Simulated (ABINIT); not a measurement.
## Beyond one shot: BiOCl (P4/nmm)

Aim: iterate the self-energy on BiOCl (P4/nmm) and follow the gap from cycle to cycle.

Method: PBEsol and many-body steps on it, plane waves, in ABINIT 10.8.3.

**The experiments to reproduce.**

- Gap 3.36 eV: optical gap from Kubelka-Munk/Tauc analysis; UV-vis diffuse reflectance; powder (solvothermal hierarchical microspheres made without additive) (“Hydrothermal Crystallization of Bismuth Oxychlorides (BiOCl) Using Different Shape Control Reagents”, 2021, pmc:8123882).

- Gap 3.44 eV: optical gap from Tauc plot; UV-vis diffuse reflectance; powder (hydrothermal powder) (“Synergistic Piezo-Photocatalysis of BiOCl/NaNbO3 Heterojunction Piezoelectric Composite for High-Efficient Organic Pollutant Degradation”, 2022, pmc:8839476).

**1. The starting structure**

The structure is tetragonal, space group P4/nmm (No. 129). The conventional cell has a = 3.886 Å, b = 3.886 Å, c = 7.349 Å, α = 90.00°, β = 90.00°, γ = 90.00°. Nearest to Bi lie 4 O at 2.31 Å and 4 Cl at 3.06 Å. Nearest to Cl lie 4 Bi at 3.06 Å. O has 4 Bi at 2.31 Å nearest. Farther neighbours and most contacts between anions are not listed.

The cell and positions come from the Crystallography Open Database and are kept as given unless a step says otherwise. Spin-orbit coupling is left out unless a step names it.

**2. Empty states on the mesh, 4×4×2 mesh, 119 bands**

This step: ABINIT 10.8.3; DFT, PBEsol, plane waves, norm-conserving pseudopotentials.

The sums over transitions need many empty states on a uniform mesh; this step solves for them.

Contents of run.abi:

```
acell 3*1.0 Angstrom
rprim 
  3.885510000000 0.000000000000 0.000000000000
  0.000000000000 3.885510000000 0.000000000000
  0.000000000000 0.000000000000 7.348900000000
ntypat 3
znucl 83 17 8
natom 6
typat 1 1 2 2 3 3
xred 
  0.500000000000 0.000000000000 0.329040000000
  0.000000000000 0.500000000000 0.670960000000
  0.000000000000 0.500000000000 0.147200000000
  0.500000000000 0.000000000000 0.852800000000
  0.000000000000 0.000000000000 0.500000000000
  0.500000000000 0.500000000000 0.500000000000
pp_dirpath "pseudos"
pseudos "Bi.upf, Cl.upf, O.upf"
ecut 42
ngkpt 4 4 2
nshiftk 1
shiftk 0 0 0
kptopt 1
chksymbreak 0
iscf -2
irdden 1
istwfk *1
nband 119
nbdbuf 10
tolwfr 1e-09
nstep 60
prtvol 0
indata_prefix "in"
outdata_prefix "out"
tmpdata_prefix "tmp"
```

Launch:

```
> OMP_NUM_THREADS=1 mpirun -n 4 abinit run.abi > log
```

Numbers of over 12 decimals in the logs are rounded to 6 here.

Output:

```text
.Version 10.8.3 of ABINIT. v10.8.2 released Aug 2026.

 Symmetries : space group P4/n m m (#129); Bravais tP (primitive tetrag.)
[... echo of the input left out ...]
== DATASET  1 ==================================================================
-   mpi_nproc: 4, omp_nthreads: 1 (-1 if OMP is not activated)

--- !DatasetInfo
iteration_state: {dtset: 1, }
dimensions: {natom: 6, nkpt: 12, mband: 119, nsppol: 1, nspinor: 1, nspden: 1, mpw: 9764, }
cutoff_energies: {ecut:  42.0, pawecutdg:  -1.0, }
[...]
1.44203    1.44203    1.46473    1.47997    1.47997    1.49635    1.50412    1.56205
   1.58449    1.59176    1.59176    1.60277    1.60277    1.62654    1.63489    1.64525
   1.65862    1.67523    1.71582    1.73038    1.73060    1.73387    1.74630
 prteigrs : prtvol=0 or 1, do not print more k-points.

== END DATASET(S) ==============================================================
================================================================================

 -outvars: echo values of variables after computation  --------
            nband         119
             nkpt          12
          spgroup         129
 [... the other variables as echoed above ...]

 Calculation completed.
```

It took 2.3 min on 4 MPI ranks of Arm Neoverse V1, shared host; peak memory 0.58 GiB; 9.2 min of CPU time.

This step gave:

| Property | Result |
| --- | --- |
| gap | 2.623 eV |
| k of the valence top | 0.5, 0, 0.5 |
| k of the conduction bottom | 0, 0, 0.5 |
| least direct gap | 2.927 eV |
| k points computed | 12 |
| lowest point of the top converged band, above the valence top | 36.73 eV |

On this mesh the gap is 2.623 eV.

The density comes from a self-consistent run that is not shown.

**3. Screening, 4×4×2 mesh, 109 bands, screening to 106.1 eV**

The RPA dielectric matrix is built and inverted for each q.

This step: RPA screening on PBEsol, plane waves, norm-conserving pseudopotentials.

Edit run.abi of step 2 so:

```diff
@@ -24,10 +24,11 @@
 chksymbreak 0
-iscf -2
-irdden 1
 istwfk *1
-nband 119
-nbdbuf 10
-tolwfr 1e-09
-nstep 60
-prtvol 0
+occopt 1
+irdwfk 1
+optdriver 3
+nband 109
+ecuteps 3.9
+inclvkb 2
+awtr 1
+symchi 1
 indata_prefix "in"
```

Output:

```text
.Version 10.8.3 of ABINIT. v10.8.2 released Aug 2026.

 Symmetries : space group P4/n m m (#129); Bravais tP (primitive tetrag.)
[... echo of the input left out ...]
== DATASET  1 ==================================================================
-   mpi_nproc: 4, omp_nthreads: 1 (-1 if OMP is not activated)

--- !DatasetInfo
iteration_state: {dtset: 1, }
dimensions: {natom: 6, nkpt: 12, mband: 109, nsppol: 1, nspinor: 1, nspden: 1, mpw: 9764, }
cutoff_energies: {ecut:  42.0, pawecutdg:  -1.0, }
electrons: {nelect:   7.20000000E+01, charge:   0.00000000E+00, occopt:   1.00000000E+00, tsmear:   1.00000000E-02, }

 SCREENING: Calculation of the susceptibility and dielectric matrices

 Based on a program developped by R.W. Godby, V. Olevano, G. Onida, and L. Reining.
 Incorporated in ABINIT by V. Olevano, G.-M. Rignanese, and M. Torrent.
.Using double precision arithmetic ; gwpc =  8

[... cell and pseudopotentials left out ...]
--------------------------------------------------------------------------------

 ==== K-mesh for the wavefunctions ====
 Number of points in the irreducible wedge :    12
[... list of points left out ...]
 Together with 16 symmetry operations and time-reversal symmetry
 yields    32 points in the full Brillouin Zone.

 ==== Q-mesh for the screening function ====
 Number of points in the irreducible wedge :    12
[... list of points left out ...]
 Together with 16 symmetry operations and time-reversal symmetry
 yields    32 points in the full Brillouin Zone.

 setmesh: FFT mesh size selected  =    30x   30x   54
          total number of points  =        48600

 vcoul_init : cutoff-mode = AUXILIARY_FUNCTION
 q-points for optical limit:   1
     1)      0.000010    0.000020    0.000030

- screening: taking advantage of time-reversal symmetry
- Maximum band index for partially occupied states nbvw = 36
- Remaining bands to be divided among processors   nbcw = 73
- Number of bands treated by each node ~18

 Number of electrons calculated from density =   72.0000; Expected =   72.0000
 average of density, n =  0.096165
 r_s =    1.3540
 omega_plasma =   29.9133 [eV]

 calculating chi0 at frequencies [eV] :
  1    0.000000E+00    0.000000E+00
  2    0.000000E+00    2.991330E+01

--------------------------------------------------------------------------------
  q-point number  1        q = ( 0.000000, 0.000000, 0.000000) [r.l.u.]
--------------------------------------------------------------------------------
[... chi0 elements left out ...]
 For q-point:  0.000010 0.000020 0.000030
  dielectric constant =   6.0494
  dielectric constant without local fields =   6.8759

  Average fulfillment of the sum rule on Im[epsilon] for q-point    1 :     49.22  [%]
[... wings left out ...]
  q-point number  2        q = ( 0.250000, 0.000000, 0.000000) [r.l.u.]
--------------------------------------------------------------------------------
[... chi0 elements left out ...]
  Average fulfillment of the sum rule on Im[epsilon] for q-point    2 :     59.03  [%]

 [... 10 further q-points ...]
```

It took 3.3 min on 4 MPI ranks; peak memory 2.9 GiB.

Numbers from this step:

* ε∞ with local fields, on this mesh, along the program's q direction: 6.049
* the same without local fields: 6.876
* plasma frequency: 29.91 eV
* plane waves in the screening matrix: 281

Local fields lower ε∞ by 12 %. On a Γ-centred mesh this coarse the value itself is usually too large, while a short band sum pulls it down.

**4. G0W0**

The self-energy is evaluated for the states that the input lists, and the levels follow from it, in one-shot runs by the linearised quasiparticle equation.

This step: G0W0 on PBEsol, plane waves, norm-conserving pseudopotentials.

Edit run.abi of step 3 so:

```diff
@@ -27,8 +27,19 @@
 irdwfk 1
-optdriver 3
+optdriver 4
 nband 109
+gwcalctyp 0
+ecutsigx 42
+symsigma 1
+nkptgw 3
+kptgw 
+  0.5000000000 0.0000000000 0.5000000000
+  0.0000000000 0.0000000000 0.5000000000
+  0.0000000000 0.0000000000 0.0000000000
+bdgw 
+  35 38
+  35 38
+  35 38
 ecuteps 3.9
-inclvkb 2
-awtr 1
-symchi 1
+irdscr 1
+ppmodel 1
 indata_prefix "in"
```

Output:

```text
.Version 10.8.3 of ABINIT. v10.8.2 released Aug 2026.

 Symmetries : space group P4/n m m (#129); Bravais tP (primitive tetrag.)
[... echo of the input left out ...]
== DATASET  1 ==================================================================
-   mpi_nproc: 4, omp_nthreads: 1 (-1 if OMP is not activated)

--- !DatasetInfo
iteration_state: {dtset: 1, }
dimensions: {natom: 6, nkpt: 12, mband: 109, nsppol: 1, nspinor: 1, nspden: 1, mpw: 9764, }
cutoff_energies: {ecut:  42.0, pawecutdg:  -1.0, }
electrons: {nelect:   7.20000000E+01, charge:   0.00000000E+00, occopt:   1.00000000E+00, tsmear:   1.00000000E-02, }

 SIGMA: Calculation of the GW corrections

 Based on a program developped by R.W. Godby, V. Olevano, G. Onida, and L. Reining.
 Incorporated in ABINIT by V. Olevano, G.-M. Rignanese, and M. Torrent.
.Using double precision arithmetic ; gwpc =  8

[... cell and pseudopotentials left out ...]
--------------------------------------------------------------------------------

 ==== K-mesh for the wavefunctions ====
 Number of points in the irreducible wedge :    12
[... list of points left out ...]
 Together with 16 symmetry operations and time-reversal symmetry
 yields    32 points in the full Brillouin Zone.

 ==== Q-mesh for screening function ====
 Number of points in the irreducible wedge :    12
[... list of points left out ...]
 Together with 16 symmetry operations and time-reversal symmetry
 yields    32 points in the full Brillouin Zone.

 vcoul_init : cutoff-mode = AUXILIARY_FUNCTION
 q-points for optical limit:   1
     1)      0.000010    0.000020    0.000030
 setmesh: FFT mesh size selected  =    48x   48x   90
          total number of points  =       207360

 Number of electrons calculated from density =   72.0000; Expected =   72.0000
 average of density, n =  0.096165
 r_s =    1.3540
 omega_plasma =   29.9133 [eV]

 === KS Band Gaps ===
  >>>> For spin  1
   Minimum direct gap =   2.9274 [eV], located at k-point      :   0.0000  0.0000  0.5000
   Fundamental gap    =   2.6228 [eV], Top of valence bands at :   0.5000  0.0000  0.5000
                                       Bottom of conduction at :   0.0000  0.0000  0.5000
 SIGMA fundamental parameters:
 PLASMON POLE MODEL  1
 number of plane-waves for SigmaX                 9725
 number of plane-waves for SigmaC and W            281
 number of plane-waves for wavefunctions          9725
 number of bands                                   109
 number of independent spin polarizations            1
 number of spinorial components                      1
 number of k-points in IBZ                          12
 number of q-points in IBZ                          12
 number of symmetry operations                      16
 number of k-points in BZ                           32
 number of q-points in BZ                           32
 number of frequencies for dSigma/dE                 9
 frequency step for dSigma/dE [eV]                0.25
 number of omega for Sigma on real axis              0
 max omega for Sigma on real axis  [eV]           0.00
 zcut for avoiding poles [eV]                     0.10

 EPSILON^-1 parameters (SCR file):
 dimension of the eps^-1 matrix on file            281
 dimension of the eps^-1 matrix used               281
 number of plane-waves for wavefunctions          9725
 number of bands                                   109
 number of q-points in IBZ                          12
 number of frequencies                               2
 number of real frequencies                          1
 number of imag frequencies                          1

 matrix elements of self-energy operator (all in [eV])

 Perturbative Calculation

--- !SelfEnergy_ee
iteration_state: {dtset: 1, }
kpoint     : [   0.500,    0.000,    0.500, ]
spin       : 1
KS_gap     :    4.426
QP_gap     :    5.735
Delta_QP_KS:    1.309
data: !SigmaeeData |
     Band     E0 <VxcDFT>   SigX SigC(E0)      Z dSigC/dE  Sig(E)    E-E0       E
       35   5.725 -16.351 -19.782   3.168   0.795  -0.258 -16.560  -0.209   5.516
       36   5.725 -16.351 -19.782   3.168   0.795  -0.258 -16.560  -0.209   5.516
       37  10.150 -13.502  -9.296  -2.872   0.824  -0.213 -12.402   1.100  11.251
       38  10.150 -13.502  -9.296  -2.872   0.824  -0.213 -12.402   1.100  11.251

--- !SelfEnergy_ee
iteration_state: {dtset: 1, }
kpoint     : [   0.000,    0.000,    0.500, ]
spin       : 1
KS_gap     :    2.927
QP_gap     :    4.458
Delta_QP_KS:    1.531
data: !SigmaeeData |
     Band     E0 <VxcDFT>   SigX SigC(E0)      Z dSigC/dE  Sig(E)    E-E0       E
       35   5.417 -18.175 -22.230   4.127   0.777  -0.287 -18.119   0.055   5.472
       36   5.420 -14.794 -18.665   3.109   0.800  -0.250 -15.403  -0.609   4.812
[...]
--- !SelfEnergy_ee
iteration_state: {dtset: 1, }
kpoint     : [   0.000,    0.000,    0.000, ]
spin       : 1
KS_gap     :    3.823
QP_gap     :    4.912
Delta_QP_KS:    1.089
data: !SigmaeeData |
     Band     E0 <VxcDFT>   SigX SigC(E0)      Z dSigC/dE  Sig(E)    E-E0       E
[...]
36   5.028 -16.715 -20.274   3.470   0.789  -0.268 -16.785  -0.070   4.958
       37   8.851 -13.262  -9.141  -2.897   0.833  -0.201 -12.243   1.019   9.870
       38   9.553 -13.220  -9.111  -2.834   0.829  -0.206 -12.163   1.056  10.609

== END DATASET(S) ==============================================================
================================================================================

 -outvars: echo values of variables after computation  --------
           etotal      0.0000000000E+00
            nband         109
             nkpt          12
          spgroup         129
 [... the other variables as echoed above ...]

 Calculation completed.
```

Wall time 29 s (4 MPI ranks); peak memory 2.5 GiB.

Numbers from this step:

```yaml
g0w0_gap_on_the_points_computed: 3.754 eV
starting_gap_on_the_mesh: 2.623 eV
k_of_the_valence_top: 0.5, 0, 0.5
k_of_the_conduction_bottom: 0, 0, 0.5
z_at_the_valence_top: 0.795
z_at_the_conduction_bottom: 0.836
least_direct_g0w0_gap_on_the_computed_points: 3.798 eV
```

The gap on the mesh goes from 2.62 eV to 3.75 eV, a correction of +1.13 eV.

**5. evGW0, cycle 1**

This step: evGW0 on PBEsol, plane waves, norm-conserving pseudopotentials.

Edit run.abi of step 4 so:

```diff
@@ -29,14 +29,32 @@
 nband 109
-gwcalctyp 0
+gwcalctyp 10
 ecutsigx 42
 symsigma 1
-nkptgw 3
+nkptgw 12
 kptgw 
+  0.0000000000 0.0000000000 0.0000000000
+  0.2500000000 0.0000000000 0.0000000000
+  0.5000000000 0.0000000000 0.0000000000
+  0.2500000000 0.2500000000 0.0000000000
+  0.5000000000 0.2500000000 0.0000000000
+  0.5000000000 0.5000000000 0.0000000000
+  0.0000000000 0.0000000000 0.5000000000
+  0.2500000000 0.0000000000 0.5000000000
   0.5000000000 0.0000000000 0.5000000000
-  0.0000000000 0.0000000000 0.5000000000
-  0.0000000000 0.0000000000 0.0000000000
+  0.2500000000 0.2500000000 0.5000000000
+  0.5000000000 0.2500000000 0.5000000000
+  0.5000000000 0.5000000000 0.5000000000
 bdgw 
-  35 38
-  35 38
-  35 38
+  23 44
+  23 44
+  23 44
+  23 44
+  23 44
+  23 44
+  23 44
+  23 44
+  23 44
+  23 44
+  23 44
+  23 44
 ecuteps 3.9
```

Output:

```text
.Version 10.8.3 of ABINIT. v10.8.2 released Aug 2026.

 Symmetries : space group P4/n m m (#129); Bravais tP (primitive tetrag.)
[... echo of the input left out ...]
== DATASET  1 ==================================================================
-   mpi_nproc: 4, omp_nthreads: 1 (-1 if OMP is not activated)

--- !DatasetInfo
iteration_state: {dtset: 1, }
dimensions: {natom: 6, nkpt: 12, mband: 109, nsppol: 1, nspinor: 1, nspden: 1, mpw: 9764, }
cutoff_energies: {ecut:  42.0, pawecutdg:  -1.0, }
electrons: {nelect:   7.20000000E+01, charge:   0.00000000E+00, occopt:   1.00000000E+00, tsmear:   1.00000000E-02, }

 SIGMA: Calculation of the GW corrections

 Based on a program developped by R.W. Godby, V. Olevano, G. Onida, and L. Reining.
 Incorporated in ABINIT by V. Olevano, G.-M. Rignanese, and M. Torrent.
.Using double precision arithmetic ; gwpc =  8

[... cell and pseudopotentials left out ...]
--------------------------------------------------------------------------------

 ==== K-mesh for the wavefunctions ====
 Number of points in the irreducible wedge :    12
[... list of points left out ...]
 Together with 16 symmetry operations and time-reversal symmetry
 yields    32 points in the full Brillouin Zone.

 ==== Q-mesh for screening function ====
 Number of points in the irreducible wedge :    12
[... list of points left out ...]
 Together with 16 symmetry operations and time-reversal symmetry
 yields    32 points in the full Brillouin Zone.

 vcoul_init : cutoff-mode = AUXILIARY_FUNCTION
 q-points for optical limit:   1
     1)      0.000010    0.000020    0.000030
 setmesh: FFT mesh size selected  =    48x   48x   90
          total number of points  =       207360

 Number of electrons calculated from density =   72.0000; Expected =   72.0000
[...]
spin       : 1
KS_gap     :    4.712
QP_gap     :    6.330
Delta_QP_KS:    1.618
data: !SigmaeeData |
     Band     E_DFT   <VxcDFT>   E(N-1)  <Hhartree>   SigX  SigC[E(N-1)]    Z     dSigC/dE  Sig[E(N)]  DeltaE  E(N)_pert E(N)_diago
[...]
--- !SelfEnergy_ee
iteration_state: {dtset: 1, }
kpoint     : [   0.500,    0.500,    0.500, ]
spin       : 1
KS_gap     :    5.124
QP_gap     :    5.980
Delta_QP_KS:    0.856
data: !SigmaeeData |
     Band     E_DFT   <VxcDFT>   E(N-1)  <Hhartree>   SigX  SigC[E(N-1)]    Z     dSigC/dE  Sig[E(N)]  DeltaE  E(N)_pert E(N)_diago
[...]
43    16.375   -10.357    16.375    26.731    -5.040    -4.077     0.826    -0.211    -9.333     1.023    17.398    17.615
       44    16.375   -10.357    16.375    26.731    -5.040    -4.077     0.826    -0.211    -9.333     1.023    17.398    17.615

 New Fermi energy :        2.778578E-01 Ha ,    7.560895E+00 eV

 === QP Band Gaps ===
  >>>> For spin  1
   Minimum direct gap =   3.9630 [eV], located at k-point      :   0.0000  0.0000  0.5000
   Fundamental gap    =   3.7801 [eV], Top of valence bands at :   0.2500  0.0000  0.5000
                                       Bottom of conduction at :   0.0000  0.0000  0.5000

 writing QP data on file : out_QPS

 Convergence of QP corrections
 >>>>> For spin  1 <<<<<
.  kptgw no:  1; Maximum DeltaE = (   0.000   0.000) for band index: 20
.  kptgw no:  2; Maximum DeltaE = (   1.573  -0.000) for band index: 20
.  kptgw no:  3; Maximum DeltaE = (   1.217  -0.000) for band index: 19
[...]
.  kptgw no: 11; Maximum DeltaE = (   1.321  -0.000) for band index: 19
.  kptgw no: 12; Maximum DeltaE = (   1.484  -0.000) for band index: 20

== END DATASET(S) ==============================================================
================================================================================

 -outvars: echo values of variables after computation  --------
           etotal      0.0000000000E+00
            nband         109
             nkpt          12
          spgroup         129
 [... the other variables as echoed above ...]

 Calculation completed.
```

Wall time 12 min (4 MPI ranks); peak memory 5.6 GiB.

This step gave:

```
quasiparticle gap on the mesh                         : 3.780 eV
gap of the density functional on the mesh             : 2.623 eV
k of the valence top                                  : 0.25, 0, 0.5
k of the conduction bottom                            : 0, 0, 0.5
Z at the valence top                                  : 0.787
Z at the conduction bottom                            : 0.836
least direct quasiparticle gap on the computed points : 3.963 eV
```

Against G0W0 in ABINIT (4×4×2 mesh, 109 bands, screening to 106.1 eV, Godby-Needs plasmon pole), the gap moves by +0.026 eV. This first cycle still uses the starting levels; it takes the full correction, at all points of the mesh, and its linearised value is 3.605 eV, which differs from the one-shot value, so the two runs differ in points or set-up as well.

[end of part 1 of 3]

[Paths, hosts, dates, memory and timing lines, banners, echoed tables and standing remarks are left out of the program output.]

[Logs are printed without paths, hosts, clocks, repeated set-up lines and the standing remarks that a program may print on its own settings, such as how far it seeks lower states.]

[Runs of the session that timed out or met a known fault of the program may be left out.]

[Hosts, paths, dates, database ids (printed as entryN), source tags and the programs' standing remarks are cut or masked in the printed files.]

[G0W0 gaps are taken among the corrected bands and points alone; a level outside them can change the order at an edge.]

[Where the unnamed code stands beside ABINIT at settings called matched, ABINIT's density can come from a denser mesh and the files from another edition; pairs whose starting gaps differed by over 0.03 eV were left out, so agreement reads better than it is.]
